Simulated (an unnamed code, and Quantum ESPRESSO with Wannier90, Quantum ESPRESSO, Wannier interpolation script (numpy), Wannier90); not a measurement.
**FeNi3 in the unnamed code and in Quantum ESPRESSO with Wannier90**

The same cell of FeNi3 goes through two programs. Which numbers are robust?

Calculated with the unnamed code, and Quantum ESPRESSO with Wannier90; PBE, plane waves, spinors with spin–orbit coupling; Wannier interpolation.

## 1. Set-up

Symmetry: Pm-3m, No. 221, cubic system. The conventional cell has a = 3.545 Å, b = 3.545 Å, c = 3.545 Å, α = 90.00°, β = 90.00°, γ = 90.00°. Nearest to Fe lie 12 Ni at 2.51 Å. Nearest to Ni lie 4 Fe at 2.51 Å and 8 Ni at 2.51 Å. Farther neighbours are not listed.

The cell is taken from the Crystallography Open Database. 

## 2. The state with spin–orbit coupling, the unnamed code

Anomalous and spin Hall currents need spin–orbit coupling here, so the states are spinors from the start. The run fixes the density and the energy scale for the windows of the Wannier step. With the coupling on, the direction of the moments lowers the symmetry and decides which components may be finite. A path through the zone is solved too, as a test for the model.

Starting order: parallel moments, majority spin along (0.58, 0.58, 0.58).

Contents of input.yaml:

```yaml
crystal:
  lattice:
    - [3.545, 0.0, 0.0]
    - [0.0, 3.545, 0.0]
    - [0.0, 0.0, 3.545]
  atoms:
    - { symbol: Fe, position: [0.0, 0.0, 0.0], spin: 2.8, spin_axis: [0.57735027, 0.57735027, 0.57735027] }
    - { symbol: Ni, position: [0.0, 0.5, 0.5], spin: 0.8, spin_axis: [0.57735027, 0.57735027, 0.57735027] }
    - { symbol: Ni, position: [0.5, 0.0, 0.5], spin: 0.8, spin_axis: [0.57735027, 0.57735027, 0.57735027] }
    - { symbol: Ni, position: [0.5, 0.5, 0.0], spin: 0.8, spin_axis: [0.57735027, 0.57735027, 0.57735027] }
kpoints:
  mp_grid: { grid: [6, 6, 6] }
  band_path:
    path:
      - [0.0, 0.0, 0.0]
      - [0.0, 0.5, 0.0]
      - [0.5, 0.5, 0.0]
      - [0.0, 0.0, 0.0]
      - [0.5, 0.5, 0.5]
      - [0.0, 0.5, 0.0]
    npoints: 15
scf:
  occupations: { method: fermi_dirac, width: 0.05 }
  n_extra_bands: 36
  max_iter: 120
hamiltonian:
  xc: pbe
  pseudopotentials: { kind: nc_fr }
magnetization:
  noncollinear: true
  spin_orbit: true
basis:
  ecutwfc: 1070.0
output:
  write_bands: true
  eigenvalues: true
checkpoint:
  write: ck
```

Command:

```
$ dft run input.yaml --threads 8 --pin off --max-ram 16384MiB --backend cpu --events-out ev --progress --plain --runs-dir out
```

Numbers of over 12 decimals in the logs are rounded to 6 here.

The log of the run:

```text
Warning: basis.ecutwfc = 1070 eV is below the records' recommended 1333.357926 eV, and the density's cutoff is lower with it unless basis.ecutrho_ratio is high enough to keep the records' density cutoff: compare with a run at a higher cutoff
scf.n_extra_bands = 36 over 70 filled bands (N_el = 70.0): the run solves 106 bands
Engine: dft, aarch64-unknown-linux-gnu
Pseudopotentials: kind: nc_fr
[...]
k-point 0: bands = [... 66 lower, 18.8872, 18.9169, 18.9426, 19.6928, 19.6928, 19.9327, 19.9525, 19.9724, ... 32 higher]
  k-point 1: bands = [... 66 lower, 18.2574, 18.5037, 18.9168, 19.1495, 19.2199, 19.3777, 19.4106, 19.5935, ... 32 higher]
  k-point 2: bands = [... 66 lower, 17.7812, 17.8937, 18.0305, 18.2283, 18.8432, 18.8858, 18.9181, 19.3996, ... 32 higher]
  k-point 31: bands = [... 66 lower, 17.9998, 18.0015, 18.0131, 18.0134, 18.0134, 18.1507, 18.6785, 18.7002, ... 32 higher]
[key lines of the parts left out:]
SCF converged after 16 iterations
Magnetization: |M| = 4.9353 μB,  M = (+2.8494, +2.8494, +2.8494) μB
Free energy (F): -17105.871971 eV
Fermi energy:    18.602257 eV
```

Elapsed: 1.7 min, on 8 threads of Arm Neoverse N1, shared host; peak memory 2.5 GiB.

This step gave:

| Property | Result |
| --- | --- |
| Fermi energy | 18.60 eV |
| magnetization | 4.935 μB |

The run ends ferromagnetic, in the typed pattern.

The cutoff lies under the one recommended for these potentials, to save time; total energies need not be converged at it.

## 3. Wannier functions

Hall sums need up to millions of k-points, far too many to solve directly. Wannier functions carry the Hamiltonian from a coarse mesh to any point. States in the frozen window are kept exactly on the mesh, and the wide outer window gives the s and p orbitals states to project on.

Trial orbitals: Fe 4s, Fe 4p, Fe 3d, Ni 4s, Ni 4p and Ni 3d (72 spinor functions). The windows are counted from the Fermi energy of the run before: outer to 48.0 eV above it, frozen to 3.0 eV.

input.yaml, the sections that differ from step 2:

```yaml
kpoints:
  mp_grid: { grid: [6, 6, 6] }
checkpoint:
  read: ck
  post_process_only: true
output:
  wannier:
    kmesh: [4, 4, 4]
    projections:
      - { species: Fe, l: s, shell: 4 }
      - { species: Fe, l: p, shell: 4 }
      - { species: Fe, l: d, shell: 3 }
      - { species: Ni, l: s, shell: 4 }
      - { species: Ni, l: p, shell: 4 }
      - { species: Ni, l: d, shell: 3 }
    seedname: w
    disentanglement:
      window: [9.29, 66.6]
      frozen_window: [9.29, 21.6]
      conv_tol: 1.0e-07
      mix: 0.5
    minimise: true
    conv_tol: 1.0e-05
    max_iter: 1500
    write_tb: true
    ahc: { kmesh: [12, 12, 12], sigma_tolerance_s_per_cm: 10.0 }
# crystal, scf, hamiltonian, magnetization, basis: as in step 2
```

The log of the run:

```text
[...]
Fe: the file doesn't list 4p, so it is added from the neutral free atom
Ni: the file doesn't list 4p, so it is added from the neutral free atom
[...]
Crystal: 4 atoms, lattice volume = 44.550 Å³
Basis set: ecut = 1070 eV, 3575 PW (Γ)
Bands: 106, of which v1, the nominal top of the filled ones, is band 70 counted from 1 (69 counted from 0)
Symmetry: 6 space group operations + 6 with time reversal
[...]
WARN: <dir> 17548 periodic images of 16530 elements of H(R) lie 4.88e-4 to 1.95e-3 Å beyond their element's nearest image, near the 9.77e-4 Å window within which an element is shared among its images; whether they share it moves the interpolated H(k) by 1.2e-1 eV (Frobenius norm, root mean square over the Brillouin zone); at the model's own mesh points H(k) does not change
[key lines of the parts left out:]
Magnetization: |M| = 4.9353 μB,  M = (+2.8494, +2.8494, +2.8494) μB
Free energy (F): -17105.871971 eV
Fermi energy:    18.602257 eV
```

The job ended after 16 min (8 threads; peak memory 4.3 GiB; 2.1 h of CPU time).

Numbers from this step:

* gauge-invariant spread: 38.96 Å²
* total spread: 49.72 Å²
* line searches of the spread: 63
* subspace iterations: 82
* mean miss of frozen states between mesh points: 0.007210 eV

The run warns that some states missed the solver's threshold; the test on the path below shows whether that reached the model.

## 4. Berry-phase sums

Now the model is summed over the zone. Several meshes show the convergence; the finer ones use the symmetry of the state to skip equivalent points.

A script picks the subspace from the projections, lowers the spread by a short descent, and takes spin and orbital operators from the orthonormalised projections. Pairs of states closer than 0.02 eV are damped in the spin and orbital sums (the key broadening serves the optics alone). Meshes are rounded to multiples of the Wannier mesh, and the results are averaged over the point group, which imposes its zeros and equalities. The tops of the windows are set anew from the energies on the Wannier mesh. The key l_leaves_out drops the listed p shells from the orbital operator. Vectors are given as (σ_yz, σ_zx, σ_xy). The axis is that of the majority spin, which the programs print as a positive magnetization (up less down electrons); the magnetic moment of electrons points against their spin, so papers that count along it give the other sign.

Contents of berry.in:

```
seed = w
model = projections
fermi_energy = 18.60226
temperature = 300
threads = 8
electrons = 38
moments = 1.639 1.639 1.639  0.408 0.408 0.408  0.408 0.408 0.408  0.408 0.408 0.408
meshes = 20 20 20  40 40 40  60 60 60
reduce_mesh = true
outer_window = 9.29 66.21
frozen_window = 9.29 21.60
subspace_iterations = 15
spread_steps = 150
start = atomic
l_leaves_out = 2 7 8 9  # p shells of the metals
broadening = 0.05
plane = -0.5 -0.5 -0.0  1 0 0  0 1 0
plane_points = 61
node_window = 0.2
node_mesh = 10
tight_binding_limit = true
bands_file = bands.tsv
path = 0 0 0  0 0.5 0  0.5 0.5 0  0 0 0  0.5 0.5 0.5  0 0.5 0
check_window = 1.5
```

Command:

```
$ python berry.py berry.in
```

The log of the run:

```text
Wannier interpolation of Berry-phase quantities

 bands 168, functions 72, k-points 64 (4 4 4), neighbours 6
 states in the outer window: 113 to 135; frozen: 44 to 48
 subspace: Omega_I = 39.0153 A^2 after 15 iterations; least singular value of the projections 7.59e-02; spread descent 17 steps; share on the trial orbitals 0.9904
 total spread 63.7626 A^2
   n      centre (A)                     spread (A^2)
   1    0.0000    0.0000    0.0000     1.3757
   2    0.0000    0.0000    0.0000     1.3929
   3    0.0000    0.0000    0.0000     1.5463
   4    0.0000    0.0000    0.0000     1.5803
   5    0.0000    0.0000    0.0000     1.5463
   6    0.0000    0.0000    0.0000     1.5803
[...]
sums are averaged over 12 operations of the point group (6 with time reversal)
 Fermi level of the model for 38 electrons at 300 K: 18.6121 eV (+10 meV from the typed one)

 bands on the path within 1.5 eV of the Fermi level: miss against the run's own, r.m.s. 6.3 meV, largest 49 meV (2679 levels)
 model ready after 59 s

 anomalous Hall conductivity at the Fermi level (S/cm)
   mesh            T = 0: yz          zx          xy    |  T: yz          zx          xy       seconds   points summed
   20   20   20         94.5        94.5        94.5  |       201.0       201.0       201.0      32.9      8000
   40   40   40         68.6        68.6        68.6  |       -22.6       -22.6       -22.6      30.0      7424
   60   60   60         90.9        90.9        90.9  |       160.3       160.3       160.3      87.1     22016
 mesh 20 20 20: spin Hall z:xy x:yz y:zx    1242.4    1242.4    1242.4; orbital    1406.7    1406.7    1406.7; Nernst   0.044   0.044   0.044
 mesh 40 40 40: spin Hall z:xy x:yz y:zx    1229.1    1229.1    1229.1; orbital    1390.9    1390.9    1390.9; Nernst   3.515   3.515   3.515
 mesh 60 60 60: spin Hall z:xy x:yz y:zx    1146.7    1146.7    1146.7; orbital    1386.8    1386.8    1386.8; Nernst   0.272   0.272   0.272
 without the off-diagonal position elements, mesh 40 40 40, at T:       -20.3       -20.3       -20.3
 largest part removed by the averaging on the shifted mesh 20 20 20 (noise of model and mesh): ahc 149, shc 233, ohc 35

 at the Fermi level, T = 300 K: states below 38.000, density of states 3.404 /eV a cell
 anomalous Nernst conductivity yz zx xy (A/(m K)):     0.272     0.272     0.272
 plasma energies xx yy zz (eV):    5.618    5.618    5.618
 spin moment of the model (muB):    2.862    2.862    2.862
 orbital moment about the atoms (muB):   0.1113   0.1113   0.1113
 spin Hall conductivity ((hbar/e) S/cm); rows current, columns field
   x         0.0     -431.1      431.1
           502.3       -0.6     1146.7
          -502.3    -1146.7        0.6
   y         0.6     -502.3    -1146.7
           431.1        0.0     -431.1
          1146.7      502.3       -0.6
   z        -0.6     1146.7      502.3
         -1146.7        0.6     -502.3
          -431.1      431.1        0.0
 orbital (atom-centred) Hall conductivity ((hbar/e) S/cm); rows current, columns field
   x         0.0       -9.2        9.2
            19.5        1.2     1386.8
           -19.5    -1386.8       -1.2
   y        -1.2      -19.5    -1386.8
             9.2        0.0       -9.2
          1386.8       19.5        1.2
   z         1.2     1386.8       19.5
         -1386.8       -1.2      -19.5
            -9.2        9.2        0.0
[...]
curvature map on 61 x 61 points: largest |Omega| x y z (A^2)      846.6      846.6       71.6

 touching points of neighbouring bands within 0.2 eV: 19 found (69 s; the search isn't exhaustive)
    k (fractional)              lower band  E-EF (eV)  Chern number
  -0.4875  -0.4875  -0.4875       41       0.088       +1
   0.0746   0.0746  -0.0335       35      -0.006 line or unresolved
   0.0746  -0.0336   0.0746       35      -0.006 line or unresolved
  -0.0336   0.0746   0.0746       35      -0.006 line or unresolved
  -0.4314   0.4999  -0.2606       38      -0.098 line or unresolved
   0.4999  -0.4314  -0.2606       38      -0.098 line or unresolved
   0.4651   0.3917  -0.4661       38       0.021 line or unresolved
   0.3917   0.4651  -0.4661       38       0.021 line or unresolved
  -0.4661   0.4651   0.3917       38       0.021 line or unresolved
   0.4651  -0.4661   0.3917       38       0.021 line or unresolved
  -0.4660   0.3917   0.4651       38       0.021 line or unresolved
   0.3917  -0.4660   0.4651       38       0.021 line or unresolved
  -0.2606  -0.4314   0.4999       38      -0.098 line or unresolved
  -0.4314  -0.2606   0.4999       38      -0.098 line or unresolved
   0.4999  -0.2606  -0.4314       38      -0.098 line or unresolved
  -0.2606   0.4999  -0.4314       38      -0.098 line or unresolved
  -0.4775  -0.4775   0.3947       38      -0.048 line or unresolved
   0.3947  -0.4775  -0.4775       38      -0.048 line or unresolved
  -0.4775   0.3947  -0.4775       38      -0.048 line or unresolved

 done after 336 s
```

It took 5.6 min on 8 threads; peak memory 0.95 GiB; 27 min of CPU time.

The model follows the run's bands within 1.5 eV of the Fermi energy to 6.3 meV r.m.s. and 49 meV at worst, inside the 50 and 400 meV that were set as limits.

On the meshes from coarse to fine the Hall conductivity along the spin axis at 300 K reads 348, -39 and 278 S/cm. The last step changes it by about 114 %, so the sum is not converged.

T = 300 K, mesh [60, 60, 60]. The anomalous Hall conductivity, yz = zx = xy by shift of the Fermi energy, zero at the neutral filling:

| shift of the Fermi energy (eV) | anomalous Hall conductivity, yz = zx = xy (S/cm) |
| --- | --- |
| -1.50 | -291 |
| -1.35 | 29.8 |
| -1.20 | -484 |
| -1.05 | -1569 |
| -0.95 | -1638 |
| -0.80 | -363 |
| -0.65 | -181 |
| -0.50 | -485 |
| -0.35 | -306 |
| -0.20 | -232 |
| -0.05 | 215 |
| 0.00 | 160 |
| 0.05 | 149 |
| 0.20 | 33.6 |
| 0.35 | -371 |
| 0.50 | 240 |
| 0.65 | -139 |
| 0.80 | 217 |
| 0.95 | 78.9 |
| 1.05 | 36.6 |
| 1.20 | 872 |
| 1.35 | 129 |
| 1.50 | 51.8 |

## 5. The state with spin–orbit coupling, Quantum ESPRESSO

The second program starts from the same cell and the same pattern of moments (typed as fractions of the valence charge, somewhat larger).

Starting order: parallel moments, majority spin along (0.58, 0.58, 0.58).

Contents of scf.in:

```
&control
  calculation = 'scf', prefix = 'w', outdir = './tmp', pseudo_dir = './pseudo'
/
&system
  ibrav = 0, nat = 4, ntyp = 2
  ecutwfc = 83
  occupations = 'smearing', smearing = 'fd', degauss = 0.003675
  nbnd = 107
  noncolin = .true., lspinorb = .true.
  starting_magnetization(1) = 0.262, angle1(1) = 54.7356, angle2(1) = 45.0000
  starting_magnetization(2) = 0.067, angle1(2) = 54.7356, angle2(2) = 45.0000
/
&electrons
  conv_thr = 1e-09, mixing_beta = 0.4, mixing_mode = 'plain', electron_maxstep = 100
/
CELL_PARAMETERS angstrom
 3.54500000 0.00000000 0.00000000
 0.00000000 3.54500000 0.00000000
 0.00000000 0.00000000 3.54500000
ATOMIC_SPECIES
 Fe 1.0 Fe.upf
 Ni 1.0 Ni.upf
ATOMIC_POSITIONS crystal
 Fe 0.00000000 0.00000000 0.00000000
 Ni 0.00000000 0.50000000 0.50000000
 Ni 0.50000000 0.00000000 0.50000000
 Ni 0.50000000 0.50000000 0.00000000
K_POINTS automatic
 6 6 6 0 0 0
```

Command:

```
$ OMP_NUM_THREADS=1 mpirun -n 8 pw.x -nk 8 -in scf.in > scf.out
```

The log of the run:

```text
[excerpt: banner, timings and solver notes left out]
Program PWSCF v.7.5 starts
     bravais-lattice index     =            0
     lattice parameter (alat)  =       6.6991  a.u.
     unit-cell volume          =     300.6390 (a.u.)^3
     number of atoms/cell      =            4
     number of atomic types    =            2
     number of electrons       =        70.00
     number of Kohn-Sham states=          107
[...]
Called by *egterg:
     Called by h_psi:
     General routines
     Parallel routines
=------------------------------------------------------------------------------=
   JOB DONE.
=------------------------------------------------------------------------------=
=------------------------------------------------------------------------------=
   JOB DONE.
=------------------------------------------------------------------------------=
[key lines of the parts left out:]
total magnetization       =     2.85     2.85     2.85 Bohr mag/cell
!    total energy              =   -1257.27693113 Ry
the Fermi energy is    18.6023 ev
convergence has been achieved in  13 iterations
```

Read from the output:

```
Fermi energy           : 18.60 eV
magnetization          : 2.85, 2.85, 2.85 μB
absolute magnetization : 5.49 μB
```

The run ends ferromagnetic, in the typed pattern.

## 6. States on the Wannier mesh

This interface needs every point of a uniform mesh, without symmetry, and many empty states for the outer window.

Contents of nscf.in:

```
&control
  calculation = 'nscf', prefix = 'w', outdir = './tmp', pseudo_dir = './pseudo', verbosity = 'low'
/
&system
  ibrav = 0, nat = 4, ntyp = 2
  ecutwfc = 83
  occupations = 'smearing', smearing = 'fd', degauss = 0.003675
  nbnd = 178
  noncolin = .true., lspinorb = .true.
  starting_magnetization(1) = 0.262, angle1(1) = 54.7356, angle2(1) = 45.0000
  starting_magnetization(2) = 0.067, angle1(2) = 54.7356, angle2(2) = 45.0000
  nosym = .true., noinv = .true.
/
&electrons
  conv_thr = 1e-09, mixing_beta = 0.4, mixing_mode = 'plain', electron_maxstep = 100, diago_full_acc = .true.
/
CELL_PARAMETERS angstrom
 3.54500000 0.00000000 0.00000000
 0.00000000 3.54500000 0.00000000
 0.00000000 0.00000000 3.54500000
ATOMIC_SPECIES
 Fe 1.0 Fe.upf
 Ni 1.0 Ni.upf
ATOMIC_POSITIONS crystal
 Fe 0.00000000 0.00000000 0.00000000
 Ni 0.00000000 0.50000000 0.50000000
 Ni 0.50000000 0.00000000 0.50000000
 Ni 0.50000000 0.50000000 0.00000000
K_POINTS crystal
64
 0.0000000000 0.0000000000 0.0000000000 0.01562500
 0.0000000000 0.0000000000 0.2500000000 0.01562500
 0.0000000000 0.0000000000 0.5000000000 0.01562500
 ... (the rest of the uniform mesh)
```

Command:

```
$ OMP_NUM_THREADS=1 mpirun -n 8 pw.x -nk 8 -in nscf.in > nscf.out
```

The log of the run:

```text
[excerpt: banner, timings and solver notes left out]
[banner, memory and clock lines left out]
     bravais-lattice index     =            0
     lattice parameter (alat)  =       6.6991  a.u.
     unit-cell volume          =     300.6390 (a.u.)^3
     number of atoms/cell      =            4
     number of atomic types    =            2
     number of electrons       =        70.00
     number of Kohn-Sham states=          178
     kinetic-energy cutoff     =      83.0000  Ry
     charge density cutoff     =     332.0000  Ry
[...]
61.0119  61.0125  61.6058  62.0595  64.7660  64.7721  64.8416  65.0191
    65.3940  65.4259  65.6481  65.7164  66.3146  66.6547  66.7292  66.7481
    66.8843  66.9329  68.8532  68.8577  69.1100  69.1165  69.2227  69.2247
    70.1277  70.2126  70.3958  70.4873  73.0044  73.0400  73.0401  73.2142
    73.2154  73.3657
     the Fermi energy is    18.6046 ev
     (compare with:    18.6023 eV, computed in scf)
     XML data file, pseudopotentials, collected wavefunctions
```

## 7. The interface to Wannier90

Overlaps between neighbouring points give spreads and the position operator; the spin matrices serve the spin current.

Contents of pw2wan.in:

```
&inputpp
  outdir = './tmp', prefix = 'w', seedname = 'w'
  write_mmn = .true., write_amn = .true., write_spn = .true., spn_formatted = .true.
/
```

Command:

```
$ OMP_NUM_THREADS=1 mpirun -n 8 pw2wannier90.x -in pw2wan.in > pw2wannier90.out
```

The log of the run:

```text
[excerpt: banner, timings and solver notes left out]
[banner, memory and clock lines left out]
     Reading nscf_save data
     ./tmp/w.save/
     IMPORTANT: XC functional enforced from input :
     Exchange-correlation= PBE
                           (   1   4   3   4   0   0   0)
     Any further DFT definition will be discarded
     Please, verify this is what you really want
     Reading collected, re-writing distributed wavefunctions
      Spin CASE ( non-collinear )
  Wannier mode is: standalone
  -----------------
  *** Reading nnkp
  -----------------
[...]
0.000000    0.000000    0.000000  1  1  1    1.000000
[... cut ...]
  *** Compute  A projections
  Number of local k points =       64
  AMN calculated
  ---------------
  *** Compute  M
  ---------------
  Number of local k points =       64
  MMN calculated
  ------------------
  *** Compute  Spin
  ------------------
  Number of local k points =       64
  SPIN calculated
  *** Orbital terms are not computed
  *** SHC terms are not computed
  ----------------
  *** Write bands
  ----------------
  *** Plot info is not printed
  *** Parity info is not printed
  ------------
  *** Stop pp
  ------------
     Internal routines:
     Internal routines:
```

[end of part 1 of 2]

[Logs and program files are shortened in this print: banners, set-up blocks, solver, clock and traceback lines can be left out without a mark of their own.]

[Logs are printed without paths, hosts, clocks, repeated set-up lines and the standing remarks that a program may print on its own settings, such as how far it seeks lower states.]

[Hosts, paths, dates, database ids (printed as entryN), source tags and the programs' standing remarks are cut or masked in the printed files.]

[Where a cell is said to come from a database of computed structures, the database is the Materials Project.]

[Lattice constants of own cells that a recipe calls measured were typed without a cited source.]
